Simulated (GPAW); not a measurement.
# Near-edge structure at the O K edge of NaTeH6O6F (R3), part 2 of 3

What does one-electron theory with a core hole give for the O K edge of NaTeH6O6F (R3)?

GPAW 26.7.0; X-ray absorption from dipole matrix elements to empty bands, plane-wave PAW LDA.

So far. Step 2 (The field without a hole): The mesh shows a gap of 3.39 eV, so the hole is first treated in a charged cell, without the excited electron.

### Step 4. Spectrum with FCH, O atom 4

The holes are 5.7 Å apart. In GPAW the data set carries the hole's charge, so charge=0 means a charged cell and charge=-1 a neutral one. The excited electron is left out and a uniform background balances the charge. After the field has converged, empty bands are computed with the density fixed and the dipole matrix elements are summed.

The absorber has 1 H at 1.03 Å, 1 H at 1.72 Å and 1 Te at 1.96 Å (distorted pyramidal, site symmetry 1).

File xas.py:

```python
import numpy as np
from ase import Atoms
from ase.parallel import parprint, paropen
from gpaw import GPAW, PW, FermiDirac, Mixer, MixerDif, setup_paths
from gpaw.test import gen
setup_paths.insert(0, '.')
gen('O', name='fch1s', xcname='LDA', corehole=(1, 0, 1), write_xml=True)
from gpaw.mpi import world
world.barrier()

atoms = Atoms('TeNaFO6H6',
    cell=[[0, -3.52381808, 4.49186429],
     [3.05171598, 1.76190904, 4.49186429],
     [-3.05171598, 1.76190904, 4.49186429]],
    scaled_positions=[[0.997182, 0.997182, 0.997182],
     [0.623782, 0.623782, 0.623782],
     [0.443863, 0.443863, 0.443863],
     [0.366075, 0.842299, 0.028994],
     [0.028994, 0.366075, 0.842299],
     [0.842299, 0.028994, 0.366075],
     [0.64306, 0.176437, 0.935205],
     [0.935205, 0.64306, 0.176437],
     [0.176437, 0.935205, 0.64306],
     [0.382191, 0.679367, 0.20118],
     [0.20118, 0.382191, 0.679367],
     [0.679367, 0.20118, 0.382191],
     [0.54478, 0.044963, 0.983524],
     [0.983524, 0.54478, 0.044963],
     [0.044963, 0.983524, 0.54478]],
    pbc=True)
atoms.calc = calc = GPAW(legacy_gpaw=True, mode=PW(500, force_complex_dtype=True), xc='LDA', setups={3: 'fch1s'},
    kpts={'size': (4, 4, 4), 'gamma': True}, occupations=FermiDirac(0.02),
    charge=0, mixer=Mixer(0.1, 5, 50), maxiter=150,
    convergence={'density': 0.0001, 'eigenstates': 1e-6}, txt='scf.txt')
energy = atoms.get_potential_energy() + calc.get_reference_energy()
ef = calc.get_fermi_level()
out = dict(energy=energy, fermi=ef, forces=atoms.get_forces().tolist())
parprint(f'all-electron energy {energy:.4f} eV, Fermi level {ef:.4f} eV')
ev = np.array([[calc.get_eigenvalues(k, s) for k in range(len(calc.get_ibz_k_points()))] for s in range(calc.get_number_of_spins())])
out['homo'], out['lumo'], out['counts'] = ev[ev < ef].max(), ev[ev > ef].min(), sorted(set((ev < ef).sum((0, 2)).tolist()))
out['filled'] = (ev[:, 0] < ef).sum(1).tolist()

from ase.units import Ha
from gpaw.xas import dipole_matrix_elements
nb = int(calc.get_number_of_electrons() / 2) + 89
top, nb = nb, nb + 8 + nb // 12
nscf = calc.fixed_density(kpts={'size': (4, 4, 4), 'gamma': True}, nbands=nb,
    convergence={'bands': top, 'eigenstates': 5e-3}, maxiter=60, txt='nscf.txt')
cell = atoms.cell.array
ops = [cell.T @ U.T @ np.linalg.inv(cell.T) for U in nscf.wfs.kd.symmetry.op_scc]
filled = [31]  # bands filled in the ground state, by spin
E = np.arange(-6, 34, 0.1)
fwhm = np.interp(E, [4, 25], [0.9, 3.5])
Y, X, zero, highest = 0, 0, 1e9, 1e9
for spin in range(nscf.get_number_of_spins()):
    wfs = nscf.wfs
    mine = wfs.bd.get_slice()  # this rank's bands
    A = dipole_matrix_elements(wfs.setups[3])
    eps = np.zeros((wfs.kd.nibzkpts, nb))
    d = np.zeros((3, A.shape[1], wfs.kd.nibzkpts, nb), complex)
    for kpt in wfs.kpt_u:
        if kpt.s == spin and 3 in kpt.P_ani:
            eps[kpt.k, mine] = kpt.eps_n * Ha
            d[:, :, kpt.k, mine] = (kpt.weight * wfs.nspins / 2) ** 0.5 * np.inner(A, kpt.P_ani[3])
    world.sum(eps)
    world.sum(d)
    T = np.einsum('amkn,bmkn->abkn', d, d.conj()).real
    T = sum(np.einsum('ai,ijkn,bj->abkn', R, T, R) for R in ops) / len(ops)
    empty = np.ones_like(eps, bool) & (np.arange(nb) >= filled[spin])
    zero, highest = min(zero, eps[empty].min()), min(highest, eps[:, top - 1].min())
    lines = [(eps, T, empty)] if spin == 0 else lines + [(eps, T, empty)]
for eps, T, empty in lines:
    f = np.einsum('aakn->akn', T).reshape(3, -1)
    x = eps.ravel() - zero
    w = np.interp(x, E, fwhm) / 2.35482
    g = np.exp(-0.5 * ((E[:, None] - x) / w) ** 2) / (w * (2 * np.pi) ** 0.5)
    Y = Y + (f * empty.ravel()) @ g.T
    X = X + (f * ~empty.ravel()) @ g.T
out.update(E=E.round(2).tolist(), xas=Y.tolist(), xes=X.tolist(), zero=zero, valid=highest - zero, nk=len(eps), nb=nb)
for i in range(0, len(E), 10):
    parprint(f'{E[i]:7.2f}', *(f'{v:10.3e}' for v in Y[:, i]))
import json
with paropen('out.json', 'w') as f:
    json.dump(out, f)
```

Command:

```console
$ OMP_NUM_THREADS=1 mpirun -n 4 gpaw python xas.py
```

Numbers of over 12 decimals in the logs are rounded to 6 here.

The log of the run:

```text
Input parameters:
  convergence: {density: 0.0001,
                eigenstates: 1e-06}
  kpts: {gamma: True,
         size: (4, 4, 4)}
  maxiter: 150
  mixer: {backend: pulay,
          beta: 0.1,
          method: separate,
          nmaxold: 5,
          weight: 50}
  mode: {ecut: 500.0,
         force_complex_dtype: True,
         name: pw}
  occupations: {fixmagmom: False,
                name: fermi-dirac,
                width: 0.02}
  setups: {3: fch1s}

Initialize ...

[... PAW data sets ...]

Reference energy: -203424.718914  # eV

Spin-paired calculation

[... convergence settings ...]
Symmetries present (total): 1
  [... symmetry matrices ...]

64 k-points: 4 x 4 x 4 Monkhorst-Pack grid + [1/8,1/8,1/8]
36 k-points in the irreducible part of the Brillouin zone
       k-points in crystal coordinates                weights
   0:     0.00000000    0.00000000    0.00000000          1/64
   1:     0.00000000    0.00000000    0.25000000          2/64
   2:     0.00000000    0.00000000    0.50000000          1/64
   3:     0.00000000    0.25000000   -0.25000000          2/64
   4:     0.00000000    0.25000000    0.00000000          2/64
   5:     0.00000000    0.25000000    0.25000000          2/64
   6:     0.00000000    0.25000000    0.50000000          2/64
   7:     0.00000000    0.50000000    0.00000000          1/64
   8:     0.00000000    0.50000000    0.25000000          2/64
   9:     0.00000000    0.50000000    0.50000000          1/64
          ...
  35:     0.50000000    0.50000000    0.50000000          1/64

Wave functions: Plane wave expansion
  Cutoff energy: 500.000 eV
  Number of coefficients (min, max): 3658, 3701
  Pulay-stress correction: 0.000000 eV/Ang^3 (de/decut=0.000000)
  Using FFTW library
  Wavefunction extrapolation:
    Improved wavefunction reuse through dual PAW basis

Occupation numbers: Fermi-Dirac:
  width: 0.0200  # eV

Eigensolver
   Davidson(niter=2)

Densities:
  Coarse grid: 30*30*30 grid
  Fine grid: 60*60*60 grid
  Total Charge: 1.000000

Density mixing:
  Method: separate
  Backend: pulay
  Linear mixing parameter: 0.1
  old densities: 5
  Width of damping distribution: 1.1
  Damping of long wavelength oscillations: 50

[... Hamiltonian set-up ...]
Number of atoms: 15
Number of atomic orbitals: 45
Number of bands in calculation: 42
Number of valence electrons: 62
Bands to converge: occupied

... initialized

Initializing position-dependent things.

Density initialized from atomic densities
Creating initial wave functions:
  42 bands from LCAO basis set

                Te

                    O
                Na   H
          O
         H    O   O
              H F H H O
              H
            O

Atomic positions and initial magnetic moments

Positions:
   0 Te     0.000000   -0.000000   13.437619    ( 0.0000,  0.0000,  0.0000)
   1 Na     0.000000    0.000000    8.405832    ( 0.0000,  0.0000,  0.0000)
   2 F      0.000000   -0.000000    5.981317    ( 0.0000,  0.0000,  0.0000)
   3 O      2.481976    0.245157    5.558089    ( 0.0000,  0.0000,  0.0000)
   4 O     -1.453300    2.026875    5.558089    ( 0.0000,  0.0000,  0.0000)
   5 O     -1.028675   -2.272033    5.558089    ( 0.0000,  0.0000,  0.0000)
   6 O     -2.315544   -0.307414    7.881883    ( 0.0000,  0.0000,  0.0000)
[...]
12 H     -2.864222   -0.107605    7.066902    ( 0.0000,  0.0000,  0.0000)
  13 H      1.525300   -2.426686    7.066902    ( 0.0000,  0.0000,  0.0000)
  14 H      1.338922    2.534291    7.066902    ( 0.0000,  0.0000,  0.0000)

Unit cell:
           periodic     x           y           z      points  spacing
  1. axis:    yes    0.000000   -3.523818    4.491864    30     0.1640
  2. axis:    yes    3.051716    1.761909    4.491864    30     0.1640
  3. axis:    yes   -3.051716    1.761909    4.491864    30     0.1640

  Lengths:   5.709128   5.709128   5.709128
  Angles:   64.624465  64.624465  64.624465

Effective grid spacing dv^(1/3) = 0.1751

iter:   1  -110.598926
iter:   2  -105.813476   -1.12  -0.86
iter:   3   -99.594173   -0.91  -0.95
iter:   4   -99.364740   -2.19  -1.29
iter:   5   -99.252819   -2.19  -1.43
iter:   6   -99.229815   -2.62  -2.04
iter:   7   -99.202096   -3.18  -2.19
iter:   8   -99.201595c  -4.34  -2.56
iter:   9   -99.200205c  -4.33  -2.69
iter:  10   -99.200085c  -5.41  -3.09
iter:  11   -99.200026c  -5.49  -3.27
iter:  12   -99.200021c  -6.50c -3.54
iter:  13   -99.200016c  -6.50c -3.64
iter:  14   -99.200014c  -7.27c -3.99
iter:  15   -99.200012c  -6.98c -4.11c

Converged after 15 iterations.

Dipole moment: (0.439703, 0.160506, 0.965474) |e|*Ang

Energy contributions relative to reference atoms: (reference = -203424.718914)

Kinetic:        +43.720262
Potential:      -60.968905
External:        +0.000000
XC:             -81.568565
Entropy (-ST):   -0.000000
Local:           -0.382804
SIC:             +0.000000
--------------------------
Free energy:    -99.200012
Extrapolated:   -99.200012

Showing only first 2 kpts
 Kpt  Band  Eigenvalues  Occupancy
  0    29     -0.33964    2.00000
  0    30     -0.23398    2.00000
  0    31      2.42462    0.00000
  0    32      6.67074    0.00000

  1    29     -0.37993    2.00000
  1    30     -0.27086    2.00000
  1    31      2.75829    0.00000
[...]
Fermi level: 0.28246

Gap: 2.609 eV
Transition (v -> c):
  (s=0, k=7, n=30, [0.00, 0.50, 0.00]) -> (s=0, k=0, n=31, [0.00, 0.00, 0.00])
Direct/indirect transitions are different
Direct gap: 2.659 eV
Transition at: (s=0, k=0, n=30, [0.00, 0.00, 0.00])

Forces in eV/Ang:
  0 Te    2.13477    4.60659   -3.64134
  1 Na    0.04414   -0.32370   -0.29627
  2 F     1.61725    0.19665   -0.35169
  3 O    -0.20435   -1.17453    0.67051
  4 O    -1.39200   -0.13017   -0.25110
  5 O    -0.08953   -1.68144   -0.23045
  6 O    -0.33899   -0.53594    0.14992
[...]
12 H     0.42342   -0.30259    1.01285
 13 H     0.10857   -0.56008   -0.44110
 14 H     0.23061    0.55640   -0.44995
Scalar-relativistic atomic LDA calculation for O (Oxygen, Z=8)
Core hole in 1s state (1s occupation: 1.0)
300 radial gridpoints.
|------------------------------------------------|
|------------------------------------------------|
[... the atom generator's iteration count ...]

Energy contributions:
-------------------------
Kinetic:      +54.046737
XC:            -5.876031
Potential:   -102.458324
-------------------------
Total:        -54.287618

state      eigenvalue         ekin         rmax
-----------------------------------------------
1s^1.0 :   -21.731873    30.611423        0.127
2s^2.0 :    -1.594915     4.066245        0.801
2p^4.0 :    -1.067100     3.825706        0.682
-----------------------------------------------
(units: Bohr and Hartree)

Generating PAW setup
Kinetic energy of the core from tauc = 30.636371
Cutoffs:
rc(s)=1.300
rc(p)=1.130
rc(d)=1.170
rc(vbar)=1.300
rc(comp)=1.260
rc(nct)=1.300

Kinetic energy of the core states: 30.611423
Charge: 1.0
Core electrons: 1.0
Valence electrons: 6.0
Pseudo-core charge: 0.000198
Shape function alpha=6.299
Pseudo-electron charge 5.280306
state    eigenvalue         norm
--------------------------------
2s(2) :    -1.594915     1.065643
*s    :    -0.594915
2p(4) :    -1.067100     0.787205
*p    :    -0.067100
*d    :     0.000000
--------------------------------

Diagonalizing with gridspacing h=0.050

state   all-electron     PAW
-------------------------------
2s:      -1.594915    -1.596334
2p:      -1.067100    -1.073375
*d:                   -0.060686
*f:                   -0.013559
-------------------------------
all-electron energy -203523.9189 eV, Fermi level 0.2825 eV
[...]
31.00  3.910e-05  5.310e-05  4.894e-05
  32.00  3.979e-05  5.245e-05  5.388e-05
  33.00  4.248e-05  5.021e-05  5.887e-05
```

Elapsed: 66 s, on 4 MPI ranks of Intel Xeon Platinum 8488C (Sapphire Rapids), shared host; peak memory 0.45 GiB.

The O K spectrum, O atom 4, full core hole (charged cell) (energy from the lowest empty level; intensity scaled to a mean of 1 over the first 20 eV; polarised curves are means over the symmetry-equivalent atoms):

```
E (eV)  isotropic  ε ⊥ c  ε ∥ c
 -2.00       0.00   0.00   0.00
 -1.25       0.00   0.00   0.00
 -0.50       0.07   0.08   0.06
  0.25       1.51   1.62   1.29
  1.00       0.95   1.01   0.83
  1.75       0.02   0.02   0.01
  2.50       0.00   0.00   0.00
  3.25       0.03   0.03   0.02
  4.00       0.70   0.74   0.62
  4.75       1.67   1.76   1.50
  5.50       1.67   1.85   1.31
  6.25       1.66   1.93   1.13
  7.00       2.23   2.55   1.59
  7.75       2.56   2.73   2.24
  8.50       2.19   2.19   2.19
  9.25       1.83   1.92   1.67
 10.00       1.63   1.83   1.24
 10.75       1.35   1.53   0.97
 11.50       0.94   1.02   0.76
 12.25       0.68   0.71   0.62
 13.00       0.58   0.59   0.56
 13.75       0.47   0.47   0.49
 14.50       0.40   0.38   0.42
 15.25       0.40   0.40   0.42
 16.00       0.46   0.46   0.45
 16.75       0.52   0.53   0.50
 17.50       0.57   0.59   0.54
 18.25       0.61   0.63   0.57
 19.00       0.62   0.64   0.59
 19.75       0.63   0.64   0.59
 20.50       0.66   0.69   0.61
 21.25       0.73   0.77   0.65
 22.00       0.80   0.84   0.71
 22.75       0.84   0.89   0.75
 23.50       0.85   0.88   0.78
 24.25       0.82   0.84   0.79
 25.00       0.79   0.79   0.79
 25.75       0.75   0.74   0.77
 26.50       0.73   0.72   0.75
 27.25       0.71   0.70   0.73
 28.00       0.70   0.70   0.71
 28.75       0.69   0.69   0.69
 29.50       0.69   0.69   0.69
 30.25       0.70   0.70   0.71
 31.00       0.72   0.71   0.75
 31.75       0.74   0.71   0.81
```

Main maxima below 24 eV (height): 0.5 eV (1.94), 5.1 eV (1.76), 7.6 eV (2.59) and 23.2 eV (0.85). A K edge sees empty p states on the absorber.

The hole costs E(hole) − E(ground) = 532.40 eV, and the lowest empty level of the hole cell on the spectrum's mesh lies at 2.42 eV, which puts the zero at 534.82 eV. One term is added: -8.83 eV, since the hole is spin-paired here and a spin-polarised one costs that much less in the free atom (computed apart). The photon energy is then 525.99 eV. The functional and the charged cell's background leave an error in such absolute values: in the free atom LDA prices this hole 4.1 eV below PBE (computed apart), and PBE is itself good to a few eV.

[end of part 2 of 3]

[Banner, clock and machine lines of the logs are left out without a mark of their own.]

[Logs are printed without paths, hosts, clocks, repeated set-up lines and the standing remarks that a program may print on its own settings, such as how far it seeks lower states.]

[Hosts, paths, dates, database ids (printed as entryN), source tags and the programs' standing remarks are cut or masked in the printed files.]

[Lists of maxima count a maximum above −3 eV only where it reaches 4 % of the highest in the window and stands out from its surroundings by 2 % of it (1.5 % where it reaches 55 %); shoulders and weaker maxima are passed over, and of the rest the first, up to two pre-edge ones and the few strongest are named.]
